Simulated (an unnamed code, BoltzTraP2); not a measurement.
## Band extrema and thermoelectric coefficients of Bi2Te3 (Tellurobismuthite)

Aim: where do the bands of Bi2Te3 (Tellurobismuthite) have their extrema, how heavy are electrons and holes, and what Seebeck coefficient follows?

Calculated with the unnamed code; DFT PBE, scalar-relativistic, plane waves, PAW.

**What experiment says.**

For Bi2Te3, rhombohedral (individual Bi2Te3, 300 K), “Metavalently bonded tellurides: the essence of improved thermoelectric performance in elemental Te” (2024, pmc:11014947) gives, by FTIR optical absorption: band gap (indirect optical gap from Tauc plot) 0.14 eV [Tauc-plot optical gap of a polycrystalline sample; carrier density not given …].

This is a report of a sequence of runs, with most program output left out.

## (1) Starting point

The structure is trigonal, space group R-3m (No. 166). The conventional cell has a = 4.386 Å, b = 4.386 Å, c = 30.497 Å, α = 90.00°, β = 90.00°, γ = 120.00°. Nearest to Bi lie 6 Te at 3.07 to 3.25 Å. Te has 6 Bi at 3.25 Å nearest. Nearest to Te lie 3 Bi at 3.07 Å. Farther neighbours and most contacts between anions are not listed.

Coordinates:

```cif
data_structure
_symmetry_space_group_name_H-M 'R-3m:H'
_symmetry_Int_Tables_number 166
_cell_length_a 4.3860
_cell_length_b 4.3860
_cell_length_c 30.4970
_cell_angle_alpha 90.000
_cell_angle_beta 90.000
_cell_angle_gamma 120.000
_cell_volume 508.07
loop_
_atom_site_label
_atom_site_type_symbol
_atom_site_symmetry_multiplicity
_atom_site_Wyckoff_symbol
_atom_site_fract_x
_atom_site_fract_y
_atom_site_fract_z
_atom_site_occupancy
Bi1 Bi 6 c 0.33333 0.66667 0.06667 1
Te1 Te 3 a 0.00000 0.00000 0.00000 1
Te2 Te 6 c 0.00000 0.00000 0.20950 1
```

## (2) A first look on a coarse mesh

A cheap first run: it tells metal from semiconductor and sets the mesh and the occupations of what follows.

Contents of input.yaml:

```yaml
crystal:
  lattice:
    - [2.193, 1.266129, 10.165667]
    - [-2.193, 1.266129, 10.165667]
    - [0.0, -2.532258, 10.165667]
  atoms:
    - { symbol: Bi, position: [0.4, 0.4, 0.4] }
    - { symbol: Bi, position: [0.6, 0.6, 0.6] }
    - { symbol: Te, position: [1.0, 0.0, 0.0] }
    - { symbol: Te, position: [0.2095, 0.2095, 0.2095] }
    - { symbol: Te, position: [0.7905, 0.7905, 0.7905] }
kpoints:
  mp_grid: { grid: [6, 6, 6] }
hamiltonian:
  xc: pbe
scf:
  occupations: { method: gaussian, width: 0.05 }
output:
  forces: true
  stress: true
  eigenvalues: true
```

On the command line:

```console
$ dft run input.yaml --threads 4 --pin off --max-ram 9216MiB --backend cpu --events-out ev --progress --plain --runs-dir out
```

Elapsed: 3.1 s, on 4 threads of Arm Neoverse V2, shared host; peak memory 0.59 GiB; 12 s of CPU time.

Numbers from this step:

```
free energy                         : -45734.1087 eV
pressure                            : 1.901 GPa
energy per atom                     : -9146.8217 eV
volume per atom                     : 33.87 Å³
VBM k                               : 0, 0, 0
CBM k                               : 0, 0, 0
gap on the ground-state mesh        : 0.2919 eV
direct gap on the ground-state mesh : 0.2919 eV
```

The cell starts compressed (1.9 GPa), and the mesh shows a gap of 0.29 eV.

## (3) The cell as tabulated

The cell keeps its given size, so that the results do not carry the functional's error in volume. The ions relax in it.

input.yaml, the sections that differ from step 2:

```yaml
kpoints:
  mp_grid: { grid: [9, 9, 9] }
scf:
  occupations: { method: gaussian, width: 0.01 }
output:
  forces: true
  stress: true
  eigenvalues: true
  populations: true
relax:
  adjacent_minimum: "off"
  f_tol: 0.001
  max_steps: 60
# crystal, hamiltonian: as in step 2
```

Elapsed: 31 s, on 4 threads; peak memory 0.83 GiB; 2 min of CPU time.

Relaxation path:

| step | energy less that of the first step (eV) | largest force component (eV/Å) |
| --- | --- | --- |
| 1 | 0.0000 | 0.0494 |
| 2 | -0.0002 | 0.0470 |
| 3 | -0.0004 | 0.0006 |
| 4 | -0.0004 | 0.0005 |

The run keeps the 12 symmetry operations that it works with, so distortions that break them were not tested.

Final coordinates:

```cif
data_structure
_symmetry_space_group_name_H-M 'P 1'
_symmetry_Int_Tables_number 1
_cell_length_a 10.4763
_cell_length_b 10.4763
_cell_length_c 10.4763
_cell_angle_alpha 24.166
_cell_angle_beta 24.166
_cell_angle_gamma 24.166
_cell_volume 169.36
loop_
_atom_site_label
_atom_site_type_symbol
_atom_site_fract_x
_atom_site_fract_y
_atom_site_fract_z
_atom_site_occupancy
Bi1 Bi 0.40000 0.40000 0.40000 1
Bi2 Bi 0.60000 0.60000 0.60000 1
Te3 Te 0.00000 0.00000 0.00000 1
Te4 Te 0.20977 0.20977 0.20977 1
Te5 Te 0.79023 0.79023 0.79023 1
```

This step gave:

```yaml
free_energy: -45734.1098 eV
pressure: 2.002 GPa
energy_per_atom: -9146.8220 eV
gap_on_the_ground_state_mesh: 0.2873 eV
direct_gap_on_the_ground_state_mesh: 0.2873 eV
```

First to last step the energy falls by 0.000 eV; the largest move, 0.008 Å, is that of Te5 and 1 other atom alike.

## (4) Band mesh and path

Transport needs the bands over the whole zone. They are solved at fixed density on 12×12×12 points, with empty bands.

Contents of input.yaml:

```yaml
crystal:
  lattice:
    - [2.1929998785, 1.2661290702, 10.165667]
    - [-2.1929998785, 1.2661290702, 10.165667]
    - [0.0, -2.5322581403, 10.165667]
  atoms:
    - { symbol: Bi, position: [0.4000040089, 0.4000040089, 0.4000040089] }
    - { symbol: Bi, position: [0.5999959911, 0.5999959911, 0.5999959911] }
    - { symbol: Te, position: [1.0, 0.0, 0.0] }
    - { symbol: Te, position: [0.2097714767, 0.2097714767, 0.2097714767] }
    - { symbol: Te, position: [0.7902285233, 0.7902285233, 0.7902285233] }
kpoints:
  mp_grid: { grid: [9, 9, 9] }
  band_path:
    path:
      - [[0.0, 0.0, 0.0], [0.5, 0.5, 0.5], [0.82299161, 0.17700839, 0.5]]
      - [[0.5, -0.17700839, 0.17700839], [0.5, 0.0, 0.0], [0.0, 0.0, 0.0], [0.3385042, -0.3385042, 0.0]]
      - [[0.6614958, 0.0, 0.3385042], [0.5, 0.0, 0.5], [0.0, 0.0, 0.0]]
    npoints: 8
hamiltonian:
  xc: pbe
scf:
  occupations: { method: gaussian, width: 0.01 }
  n_extra_bands: 11
output:
  eigenvalues: true
  boltztrap: { nscf_kmesh: [12, 12, 12] }
checkpoint:
  read: start.run
  write: ck
  compress: false
  write_wavefunctions: false
  write_every: 100000
```

Elapsed: 25 s, on 4 threads; peak memory 0.95 GiB.

Numbers from this step:

```
free energy : -45734.1099 eV
```

Electronic bands along the path, in eV, zero at the Fermi level of the run; v1 is the highest filled band, c1 the lowest empty one:

| point | v4 | v3 | v2 | v1 | c1 | c2 | c3 | c4 |
| --- | --- | --- | --- | --- | --- | --- | --- | --- |
| Γ | -1.86 | -1.02 | -1.02 | -0.14 | 0.14 | 0.52 | 0.52 | 1.81 |
| halfway | -1.71 | -1.14 | -1.14 | -0.41 | 0.45 | 0.71 | 0.71 | 1.71 |
| T | -1.57 | -1.30 | -1.30 | -0.57 | 0.68 | 0.99 | 0.99 | 1.51 |
| halfway | -1.81 | -1.66 | -1.37 | -1.35 | 1.42 | 1.88 | 1.94 | 2.06 |
| H2 | -2.71 | -2.08 | -1.12 | -0.92 | 1.07 | 1.33 | 2.39 | 3.11 |
| jump to H0 | -2.71 | -2.08 | -1.12 | -0.92 | 1.07 | 1.33 | 2.39 | 3.11 |
| halfway | -2.50 | -2.32 | -1.94 | -1.71 | 2.03 | 2.05 | 2.59 | 2.70 |
| L | -3.06 | -2.54 | -1.07 | -0.66 | 0.44 | 0.94 | 2.62 | 2.64 |
| halfway | -2.16 | -1.13 | -1.02 | -0.76 | 0.88 | 1.29 | 1.33 | 2.37 |
| Γ | -1.86 | -1.02 | -1.02 | -0.14 | 0.14 | 0.52 | 0.52 | 1.81 |
| halfway | -2.62 | -1.01 | -0.97 | -0.59 | 0.72 | 1.22 | 1.28 | 2.62 |
| S0 | -3.12 | -1.77 | -1.52 | -0.80 | 0.96 | 1.88 | 1.93 | 3.49 |
| jump to S2 | -3.12 | -1.77 | -1.52 | -0.80 | 0.96 | 1.88 | 1.93 | 3.49 |
| halfway | -3.26 | -1.10 | -0.76 | -0.72 | 0.75 | 0.79 | 1.11 | 3.12 |
| F | -2.13 | -1.96 | -1.69 | -1.11 | 0.74 | 1.36 | 1.92 | 2.51 |
| halfway | -1.95 | -1.50 | -1.42 | -1.41 | 1.40 | 1.59 | 1.85 | 2.26 |
| Γ | -1.86 | -1.02 | -1.02 | -0.14 | 0.14 | 0.52 | 0.52 | 1.81 |

On this path the gap is direct, 0.29 eV, with the valence top at Γ and the conduction bottom at Γ.

## (5) Locating the extrema

An extremum need not lie on a mesh point. Small steps around each candidate give slope and curvature, and a Newton step moves towards the true extremum.

input.yaml, the sections that differ from step 4:

```yaml
kpoints:
  mp_grid: { grid: [9, 9, 9] }
output:
  eigenvalues: true
  eigenstates:
    kpoints:
      - [0.25, 0.333333333, 0.333333333]
      - [0.274242131, 0.309091203, 0.333333333]
      - [0.263996201, 0.347329534, 0.305340932]
      - [0.362374574, 0.445707907, 0.445707907]
      - [0.277038583, 0.326088367, 0.313539717]
      - [0.257244967, 0.30629475, 0.35312695]
      - [0.346602598, 0.395652382, 0.412794157]
      - [0.187680952, 0.236730735, 0.25387251]
      [... 30 more points cut here ...]
# crystal, hamiltonian, scf, checkpoint: as in step 4
```

Run time: 11 s. Hardware: 4 threads; peak memory 0.8 GiB; 44 s of CPU time.

## (6) Locating the extrema

input.yaml, the sections that differ from step 5:

```yaml
output:
  eigenvalues: true
  eigenstates:
    kpoints:
      - [0.189018006, 0.23153413, 0.23153413]
      - [0.197098716, 0.22345342, 0.23153413]
      - [0.193683406, 0.23619953, 0.22220333]
      - [0.226476197, 0.268992321, 0.268992321]
      - [0.198030867, 0.229119141, 0.224936258]
      - [0.191432995, 0.222521269, 0.238132002]
      - [0.221218872, 0.252307146, 0.258021071]
      - [0.16824499, 0.199333264, 0.205047189]
      [... 30 more points cut here ...]
# crystal, kpoints, hamiltonian, scf, checkpoint: as in step 5
```

Wall time 12 s (4 threads); peak memory 0.79 GiB.

## (7) Curvature at the band edges

Central differences along 13 directions give the curvature at each extremum. Two step lengths are used, which the caption names.

input.yaml, the sections that differ from step 6:

```yaml
output:
  eigenvalues: true
  eigenstates:
    kpoints:
      - [0.0, 0.0, 0.0]
      - [0.002792214, -0.002792214, 0.0]
      - [0.001612086, 0.001612086, -0.003224171]
      - [0.012943329, 0.012943329, 0.012943329]
      - [0.00311431, -0.000834477, -0.002279833]
      - [0.000834477, -0.00311431, 0.002279833]
      - [0.011126709, 0.007177922, 0.009152316]
      - [-0.007177922, -0.011126709, -0.009152316]
      [... 257 more points cut here ...]
# crystal, kpoints, hamiltonian, scf, checkpoint: as in step 6
```

The job ended after 29 s (4 threads; peak memory 1.2 GiB; 1.9 min of CPU time).

This step gave:

```
gap                             : 0.2873 eV
least direct gap at the extrema : 0.2873 eV
```

Principal masses from central differences at 0.008 and 0.03 1/Å; none where several bands meet, where no mass tensor could be fitted or where the gap at the point is too small for a parabola; further search points (duplicates, points on the flank of a listed extremum, points without a mass tensor) are left out. Band extrema:

| band | point | k1 | k2 | k3 | valleys in the zone | degeneracy | E - E_VBM (eV) | direct gap there (eV) | m1 (m_e) | m2 (m_e) | m3 (m_e) | DOS mass of one valley (m_e) | conductivity mass (m_e) | non-parabolicity (1/eV) |
| --- | --- | --- | --- | --- | --- | --- | --- | --- | --- | --- | --- | --- | --- | --- |
| conduction | Γ | 0 | 0 | 0 | 1 | 1 | 0.2873 | 0.2873 | 0.074 | 0.074 | 0.143 | 0.0922 | 0.0882 | 3.6 |
| conduction | L | 0 | 0 | -0.5 | 3 | 1 | 0.5812 | 1.095 | 0.0661 | 0.105 | 1.95 | 0.238 | 0.119 | 1.5 |
| valence | Γ | 0 | 0 | 0 | 1 | 1 | 0 | 0.2873 | 0.0573 | 0.0573 | 0.154 | 0.0796 | 0.0724 | 3.1 |
| valence | (0.31,0.39,0.39) | 0.3067 | 0.3864 | 0.3864 | 6 | 1 | -0.1182 | 0.6473 | 0.084 | 0.111 | 0.283 | 0.138 | 0.123 | 2.1 |

Cartesian directions of the cell. Directional masses, by row:

| band | point | branch from the edge | offset from the edge (eV) | m along 100 (m_e) | m along 010 (m_e) | m along 001 (m_e) | m along 110 (m_e) | m along 101 (m_e) | m along 011 (m_e) | m along 111 (m_e) |
| --- | --- | --- | --- | --- | --- | --- | --- | --- | --- | --- |
| conduction | Γ | 1 | 0 | 0.0739 | 0.0739 | 0.142 | 0.0739 | 0.0978 | 0.0984 | 0.088 |
| conduction | L | 1 | 0 | 0.066 | 1.44 | 0.107 | 0.126 | 0.082 | 0.27 | 0.133 |
| valence | Γ | 1 | 0 | 0.0572 | 0.0572 | 0.153 | 0.0572 | 0.0836 | 0.0839 | 0.0723 |
| valence | (0.31,0.39,0.39) | 1 | 0 | 0.108 | 0.0906 | 0.244 | 0.115 | 0.123 | 0.119 | 0.115 |

The refined gap is 0.287 eV, within a few meV of the value on the ground-state mesh. Spin–orbit coupling is left out, and with these heavy atoms it can move the edges and change the masses.

[end of part 1 of 2]

[Launcher and loader lines and one remark on files are left out of these logs.]

[Logs are printed without paths, hosts, clocks, repeated set-up lines and the standing remarks that a program may print on its own settings, such as how far it seeks lower states.]

[Hosts, paths, dates, database ids (printed as entryN), source tags and the programs' standing remarks are cut or masked in the printed files.]
